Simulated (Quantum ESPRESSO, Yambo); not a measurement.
# Excitons of CdS (Hawleyite) on ever denser meshes, part 3 of 3

How far does the k mesh set the exciton binding of CdS (Hawleyite)?

Quantum ESPRESSO 7.5 and Yambo 5.3.0; PBE and many-body steps on it, plane waves. Known limits of the many-body steps: not at the basis limit; no spin-orbit coupling in some runs; coarse k mesh; bindings not settled in the k mesh.

So far. Step 8 (Empty states on the mesh, 6×6×6 mesh, 50 bands): On this mesh the gap is 1.035 eV. Step 10 (k mesh (6×6×6)): The lowest state lies at 1.765 eV, 0.235 eV under the direct gap.

## 11. Empty states on the mesh, 8×8×8 mesh, 50 bands

This step: Quantum ESPRESSO 7.5; DFT, PBE with spin-orbit coupling, plane waves, norm-conserving pseudopotentials.

The input, pw.in:

```
&control
  calculation = 'nscf'
  prefix = 'x'
  outdir = 'o'
  pseudo_dir = 'pseudo'
/
&system
  ibrav = 0
  nat = 2
  ntyp = 2
  ecutwfc = 94.0
  nbnd = 50
  force_symmorphic = .true.
  noncolin = .true.
  lspinorb = .true.
/
&electrons
  conv_thr = 1e-9
  electron_maxstep = 80
  diago_full_acc = .true.
  diago_thr_init = 5e-6
/
ATOMIC_SPECIES
  Cd 112.41 Cd.upf
  S 32.06 S.upf
CELL_PARAMETERS angstrom
  0.0000000000 2.9582000000 2.9582000000
  2.9582000000 0.0000000000 2.9582000000
  2.9582000000 2.9582000000 -0.0000000000
ATOMIC_POSITIONS crystal
  Cd 0.0000000000 0.0000000000 0.0000000000
  S 0.2500000000 0.2500000000 0.2500000000
K_POINTS automatic
  8 8 8 0 0 0
```

Launch:

```sh
$ OMP_NUM_THREADS=1 mpirun -n 4 pw.x -nk 4 -in pw.in > pw.out
```

The log of the run:

```text
[banner, memory and clock lines left out]
Program PWSCF v.7.5 starts

     Atomic positions and unit cell read from directory:
     o/x.save/

     Message from routine setup:
     using ibrav=0 with symmetry is DISCOURAGED, use correct ibrav instead

     G-vector sticks info

     bravais-lattice index     =            0
     lattice parameter (alat)  =       7.9057  a.u.
     unit-cell volume          =     349.3890 (a.u.)^3
     number of atoms/cell      =            2
     number of atomic types    =            2
     number of electrons       =        26.00
[...]
28.4923  28.4923

          k = 0.0884 0.0884-0.0884 (  5366 PWs)   bands (ev):

[...]
26.6041  26.6048

          k = 0.1768 0.1768-0.1768 (  5357 PWs)   bands (ev):

[...]
13.5251  13.5285  16.9026  16.9195  16.9195  16.9555  17.6022  17.6022
    21.0911  21.0911  22.6293  22.6293  22.6594  22.6822  23.7273  23.7277
    24.6597  24.6601

          k = 0.2652 0.2652-0.2652 (  5375 PWs)   bands (ev):

     [... further k-points ...]

     highest occupied, lowest unoccupied level (ev):     6.4154    7.4506

     XML data file, pseudopotentials, collected wavefunctions
```

The job ended after 37 s (4 MPI ranks of Arm Neoverse V1, shared host; peak memory 0.45 GiB).

Numbers from this step:

```yaml
gap: 1.035 eV
k_of_the_valence_top: 0, 0, 0
k_of_the_conduction_bottom: 0, 0, 0
least_direct_gap: 1.035 eV
k_points_computed: 29
lowest_point_of_the_top_converged_band_above_the_valence_top: 17.31 eV
```

On this mesh the gap is 1.035 eV.

## 12. Conversion and set-up

This step: Yambo 5.3.0; conversion and set-up on PBE with spin-orbit coupling, plane waves, norm-conserving pseudopotentials.

Launch:

```sh
$ (cd o/x.save; p2y > p2y.log; mv SAVE ../..); yambo > setup.log
```

The log of the run:

```text
 Yambo, version 5.3.0

 [02] CORE Variables Setup
 =========================

  [02.01] Unit cells
  ==================

  Cell kind             :  FCC
  Atoms in the cell     :  Cd  S
  number of Cd atoms    :  1
  number of S  atoms    :  1

  List of atomic masses
  Mass of Cd    :  112.4100
  Mass of S     :  32.06000

  List of atomic coordinates    : [cc]
  Cd1       :  0.000000  0.000000  0.000000  order 1
  S1       :  2.795094  2.795094  2.795094  order 2

  Alat factors          :  5.590188  5.590188  5.590188 [a.u.]
  Direct lattice volume :  349.3890 [a.u.]
[...]
Q [ 1]         [rlu]:  0.000000  0.000000  0.000000
 Q [ 2]         [rlu]: -0.18861E-17 -0.18861E-17  0.12500
 Q [ 3]         [rlu]: -0.68335E-17 -0.68335E-17  0.25000
[...]
Q [ 8]         [rlu]:  0.20922E-16  0.12500      0.37500
 Q [ 9]         [rlu]: -0.11883E-16  0.12500      0.50000
 Q [10]         [rlu]:  0.13667E-16  0.12500     -0.37500
     [... 17 further rows ...]
 Q [28]         [rlu]:  0.125000 -0.500000 -0.375000
 Q [29]         [rlu]:  0.250000 -0.500000 -0.250000

  [03.01] X indexes
  =================

   [03.01.01] Sigma indexes
   ========================

 [06] Game Over & Game summary
```

## 13. k mesh (8×8×8)

This step: Bethe-Salpeter equation on PBE with a scissors shift with spin-orbit coupling, plane waves, norm-conserving pseudopotentials.

The input, bse7.in:

```
optics
bss
bse
em1s
dipoles
rim_cut
RandQpts= 1000000
RandGvec= 1 RL
Chimod= "HARTREE"
BSKmod= "SEX"
BSEmod= "resonant"
BSSmod= "d"
BSENGexx= 20 Ry
BSENGBlk= 4 Ry
% BSEQptR
 1 | 1 |
%
% BSEBands
 23 | 28 |
%
% BEnRange
 0 | 4 | eV
%
% BDmRange
 0.1 | 0.1 | eV
%
BEnSteps= 81
% BLongDir
 1 | 0 | 0 |
%
% BndsRnXs
 9 | 50 |
%
NGsBlkXs= 4 Ry
% LongDrXs
 1 | 1 | 1 |
%
% KfnQP_E
 0.965 | 1.0 | 1.0 |
%
WRbsWF
FFTGvecs= 42 Ry
```

Launch:

```sh
$ OMP_NUM_THREADS=2 mpirun -n 2 yambo -F bse7.in -J bse7 -C bse7 > bse7.log
```

The log of the run:

```text
 Yambo, version 5.3.0

 [02] CORE Variables Setup
 =========================

  [... cell, symmetries and grids as in the set-up ...]

  [02.05] Energies & Occupations
  ==============================

  [X] === General ===
  [X] Electronic Temperature                        :  0.000000  0.000000 [eV K]
  [X] Bosonic    Temperature                        :  0.000000  0.000000 [eV K]
  [X] Finite Temperature mode                       : no
  [X] El. density                                   :  0.50218E+24 [cm-3]
  [X] Fermi Level                                   :  6.415416 [eV]

  [X] === Gaps and Widths ===
  [X] Conduction Band Min                           :  1.035147 [eV]
  [X] Valence Band Max                              :  0.000000 [eV]
  [X] Filled Bands                                  :  26
  [X] Empty Bands                                   :   27   50
  [X] Direct Gap                                    :  1.035147 [eV]
  [X] Direct Gap localized at k                     :  1
  [X] Indirect Gap                                  :  1.035147 [eV]
  [X] Indirect Gap between kpts                     :  1  1
  [X] Last valence band width                       :  2.040645 [eV]
  [X] 1st conduction band width                     :  4.170659 [eV]

 [03] Transferred momenta grid and indexing
 ==========================================

 [BZ sampling] Q-grid is User defined and/or read from the database

 IBZ Q-points                                      :  29
 BZ  Q-points                                      :   512

 K/Q-points units:
 rlu = crystal or reduced units; cc = cartesian coordinates; iku = interal k-units

 Q [ 1]         [rlu]:  0.000000  0.000000  0.000000
 Q [ 2]         [rlu]: -0.18861E-17 -0.18861E-17  0.12500
[...]
X matrix size                                    :   65
  X band range                                     :    9   50
  X e/h energy range                               : -1.000000 -1.000000 [eV]
  X Time ordering                                  : T
  X Hxc Kernel                                     : HARTREE
  X Drude frequency                                :  0.000000  0.000000
  X poles                                          :  100.0000 [o/o]
  RL vectors in the sum                            :  1687
  [r,Vnl] included                                 : yes
  Field direction                                  :  0.577350E-5  0.577350E-5  0.577350E-5
  BZ energy Double Grid                            : no
  BZ energy DbGd points                            : 0
  BZ Q point size factor                           : -1.000000
  X Optical Averaged directions                    : none

 [08] Bethe Salpeter Equation driver
 ===================================

  [08.01] Bethe Salpeter Equation @q1
  ===================================

   [08.01.01] Transition pre-analysis @q1
   ======================================

   [08.01.02] Transition Groups build-up @q1
   =========================================

   [BSK] Transition groups (total):   58
   [BSK] Size (resonant):   4096
   [BSK]         (total):   4096
   [BSK] N. of matrices :  1

   [08.01.03] Loading Dipoles @q1
   ==============================

   [08.01.04] Independent Particles properties @q1
   ===============================================

   ==========================================================

   [BSE] Exchange components :   537
   [BSE] Correlation components :    65   385

    [08.01.05.01] Screened interaction header I/O
    =============================================

    [08.01.05.02] Main kernel loop
    ==============================

    [08.01.05.03] Wave-Function Phases
    ==================================

    [BSE] WF phases found       :  68.03161 [o/o]

   [08.01.06] BSE solver(s) @q1
   ============================

   [08.01.07] Diago Solver @q1
   ===========================

 [11] Game Over & Game summary
```

This step gave:

```yaml
transitions_in_the_window: 4096
direct_gap_of_the_transition_levels: 2.000 eV
lowest_state: 1.800 eV
first_strong_exciton_over_a_fiftieth_of_the_strongest_listed: 1.802 eV
binding_of_the_lowest_state_below_the_direct_gap: 0.1999 eV
coulomb_term_of_one_mesh_cell: 0.2223 eV
```

The binding is 0.90 times the screened Coulomb term of one mesh cell (0.22 eV), so it is not shown settled.

The lowest state lies at 1.800 eV, 0.200 eV under the direct gap.

Field along x; broadening 0.1 eV; transition window only. Limits: finite bands, cutoff and mesh; exciton not shown settled in the k mesh. The ε₂ by photon energy; read off at these points:

| photon energy (eV) | BSE | no electron-hole interaction |
| --- | --- | --- |
| 0.00 | 0.0469 | 0.0319 |
| 0.15 | 0.0521 | 0.0348 |
| 0.30 | 0.0583 | 0.0382 |
| 0.40 | 0.0633 | 0.0408 |
| 0.55 | 0.0723 | 0.0455 |
| 0.70 | 0.0841 | 0.0513 |
| 0.85 | 0.0999 | 0.0588 |
| 0.95 | 0.114 | 0.0650 |
| 1.10 | 0.144 | 0.0774 |
| 1.25 | 0.196 | 0.0957 |
| 1.40 | 0.298 | 0.126 |
| 1.50 | 0.445 | 0.159 |
| 1.65 | 1.14 | 0.259 |
| 1.80 | 3.50 | 0.575 |
| 1.95 | 1.28 | 2.05 |
| 2.05 | 0.754 | 2.07 |
| 2.20 | 0.623 | 0.641 |
| 2.35 | 0.840 | 0.390 |
| 2.50 | 1.76 | 0.403 |
| 2.60 | 3.98 | 0.511 |
| 2.70 | 8.10 | 0.778 |
| 2.75 | 7.13 | 1.04 |
| 2.90 | 2.28 | 3.58 |
| 3.05 | 1.68 | 2.88 |
| 3.15 | 2.54 | 1.40 |
| 3.25 | 3.45 | 1.10 |
| 3.30 | 2.95 | 1.20 |
| 3.45 | 3.94 | 2.12 |
| 3.55 | 5.75 | 1.53 |
| 3.60 | 5.00 | 1.53 |
| 3.70 | 4.86 | 2.43 |
| 3.80 | 6.65 | 2.68 |
| 3.85 | 5.74 | 2.33 |
| 4.00 | 4.73 | 3.40 |

The window of bands is narrower than in the first exciton run, so this row is not like for like with it.

## 14. Spectrum in a wider window

The input, bse8.in:

```
optics
bss
bse
em1s
dipoles
rim_cut
RandQpts= 1000000
RandGvec= 1 RL
Chimod= "HARTREE"
BSKmod= "SEX"
BSEmod= "resonant"
BSSmod= "h"
BSENGexx= 20 Ry
BSENGBlk= 4 Ry
% BSEQptR
 1 | 1 |
%
% BSEBands
 21 | 30 |
%
% BEnRange
 0 | 7 | eV
%
% BDmRange
 0.1 | 0.1 | eV
%
BEnSteps= 141
% BLongDir
 1 | 0 | 0 |
%
% BndsRnXs
 9 | 50 |
%
NGsBlkXs= 4 Ry
% LongDrXs
 1 | 1 | 1 |
%
% KfnQP_E
 0.965 | 1.0 | 1.0 |
%
BSHayTrs= -0.02
FFTGvecs= 42 Ry
```

Launch:

```sh
$ OMP_NUM_THREADS=2 mpirun -n 2 yambo -F bse8.in -J bse8,bse7_W -C bse8 > bse8.log
```

The log of the run:

```text
 Yambo, version 5.3.0

 [02] CORE Variables Setup
 =========================

  [... cell, symmetries and grids as in the set-up ...]

  [02.05] Energies & Occupations
  ==============================

  [X] === General ===
  [X] Electronic Temperature                        :  0.000000  0.000000 [eV K]
  [X] Bosonic    Temperature                        :  0.000000  0.000000 [eV K]
  [X] Finite Temperature mode                       : no
  [X] El. density                                   :  0.50218E+24 [cm-3]
[...]
============================

   [08.01.07] Haydock Solver in the optics basis @q1 using the hermitian scheme
   ============================================================================

   Accuracy (requested)      : -0.020000 [o/o]

   [WARNING] [EPS_extend] Possible inaccuracy in the EPS prolungation

   [WARNING] [EPS_extend] Possible inaccuracy in the EPS prolungation

   [WARNING] [EPS_extend] Possible inaccuracy in the EPS prolungation

[...]
[WARNING] [EPS_extend] Possible inaccuracy in the EPS prolungation

   [WARNING] [EPS_extend] Possible inaccuracy in the EPS prolungation
   Iterations                :  103

 [11] Game Over & Game summary
```

This step gave:

```
transitions in the window           : 12288
direct gap of the transition levels : 2.000 eV
```

The ε₂ has structure finer than the step of the table below, so its rows give means over 0.2 eV, whole bins alone (the curve runs from 0 to 7 eV). Peaks (eV: height): BSE 2.70: 8.47, 3.55: 6.18, 3.80: 7.03, 4.20: 11.1, 4.90: 9.49, 5.85: 8.80, 6.80: 6.66; no electron-hole interaction 2.00: 3.42, 2.95: 4.66, 4.50: 7.05, 5.30: 7.93, 6.35: 9.62.

Field along x; broadening 0.1 eV; transition window only. Limits: finite bands, cutoff and mesh; exciton not shown settled in the k mesh. The ε₂ by photon energy; means over each step:

| photon energy (eV) | BSE | no electron-hole interaction |
| --- | --- | --- |
| 0.2 | 0.0691 | 0.0450 |
| 0.4 | 0.0810 | 0.0511 |
| 0.6 | 0.0973 | 0.0591 |
| 0.8 | 0.121 | 0.0701 |
| 1.0 | 0.160 | 0.0862 |
| 1.2 | 0.232 | 0.112 |
| 1.4 | 0.412 | 0.162 |
| 1.6 | 1.19 | 0.286 |
| 1.8 | 3.98 | 0.843 |
| 2.0 | 1.70 | 2.78 |
| 2.2 | 0.825 | 1.13 |
| 2.4 | 1.25 | 0.489 |
| 2.6 | 4.80 | 0.588 |
| 2.8 | 5.19 | 1.79 |
| 3.0 | 1.96 | 3.64 |
| 3.2 | 3.24 | 1.33 |
| 3.4 | 3.83 | 1.79 |
| 3.6 | 5.43 | 1.78 |
| 3.8 | 6.14 | 2.61 |
| 4.0 | 5.36 | 3.05 |
| 4.2 | 9.38 | 2.43 |
| 4.4 | 5.25 | 4.48 |
| 4.6 | 3.36 | 6.20 |
| 4.8 | 6.80 | 3.40 |
| 5.0 | 5.68 | 2.89 |
| 5.2 | 2.83 | 7.10 |
| 5.4 | 2.50 | 6.02 |
| 5.6 | 4.27 | 3.21 |
| 5.8 | 7.45 | 3.39 |
| 6.0 | 6.86 | 4.73 |
| 6.2 | 4.38 | 7.63 |
| 6.4 | 4.28 | 8.23 |
| 6.6 | 5.44 | 5.59 |
| 6.8 | 6.28 | 5.65 |

## 15. The runs together

| run | mesh | transitions | broadening (eV) | direct gap (eV) | lowest state (eV) | binding (eV) | mesh cell's term (eV) | tallest peak (eV) | height |
| --- | --- | --- | --- | --- | --- | --- | --- | --- | --- |
| excitons | 4×4×4 | 768 | 0.1 | 2.000 | 1.763 | 0.238 | 0.249 | 1.80 | 32.1 |
| k mesh (6×6×6) | 6×6×6 | 1728 | 0.1 | 2.000 | 1.765 | 0.235 | 0.260 | 3.05 | 13.0 |
| k mesh (8×8×8) | 8×8×8 | 4096 | 0.1 | 2.000 | 1.800 | 0.200 | 0.222 | 2.70 | 8.10 |
| spectrum in a wider window | 8×8×8 | 12288 | 0.1 | 2.000 | - | - | - | 4.20 | 11.1 |

## 16. Summary of results

| Quantity | Value |
| --- | --- |
| excitons | lowest state 1.763 eV (not settled in the k mesh) |
| k mesh (6×6×6) | lowest state 1.765 eV (not settled in the k mesh) |
| k mesh (8×8×8) | lowest state 1.800 eV (not settled in the k mesh) |
| spectrum in a wider window | tallest peak 4.2 eV |

On the 4×4×4 mesh the lowest exciton lies at 1.763 eV, 0.238 eV below the direct gap; one cell of the mesh carries a screened Coulomb term of 0.25 eV, so this binding is not shown settled. That state is dark or weak; the first strong one lies at 1.775 eV. Bindings below are those of the lowest state. Between the two densest meshes the binding falls by 0.93 of the fall in the mesh cell's term (the screened Coulomb energy of a charge repeated on the supercell that the mesh stands for). The binding is still 0.9 times that term, so the mesh does not resolve the exciton and no limit can be drawn. k mesh (6×6×6), against «excitons (4×4×4)»: the lowest state stays within 0.01 eV (keys changed: BSEBands, the mesh and the band window). k mesh (8×8×8), against «k mesh (6×6×6)»: the lowest state moves by +0.035 eV. Spectrum in a wider window, against «k mesh (8×8×8)»: the tallest peak goes from 2.70 eV to 4.20 eV (keys changed: BSEBands, BSSmod, BEnRange, BSHayTrs, BEnSteps and the band window). Lines within a few meV of each other can be one level split by numerical noise, or distinct levels. Screening is static and electronic alone, and only transitions inside the band window count. The 4×4×4 mesh is coarse for this cell, which bears on the long-range parts of exchange and screening.

[Paths, hosts, dates, memory and timing lines, banners, echoed tables and standing remarks are left out of the program output.]

[Logs are printed without paths, hosts, clocks, repeated set-up lines and the standing remarks that a program may print on its own settings, such as how far it seeks lower states.]

[Runs of the session that timed out or met a known fault of the program may be left out.]

[Hosts, paths, dates, database ids (printed as entryN), source tags and the programs' standing remarks are cut or masked in the printed files.]
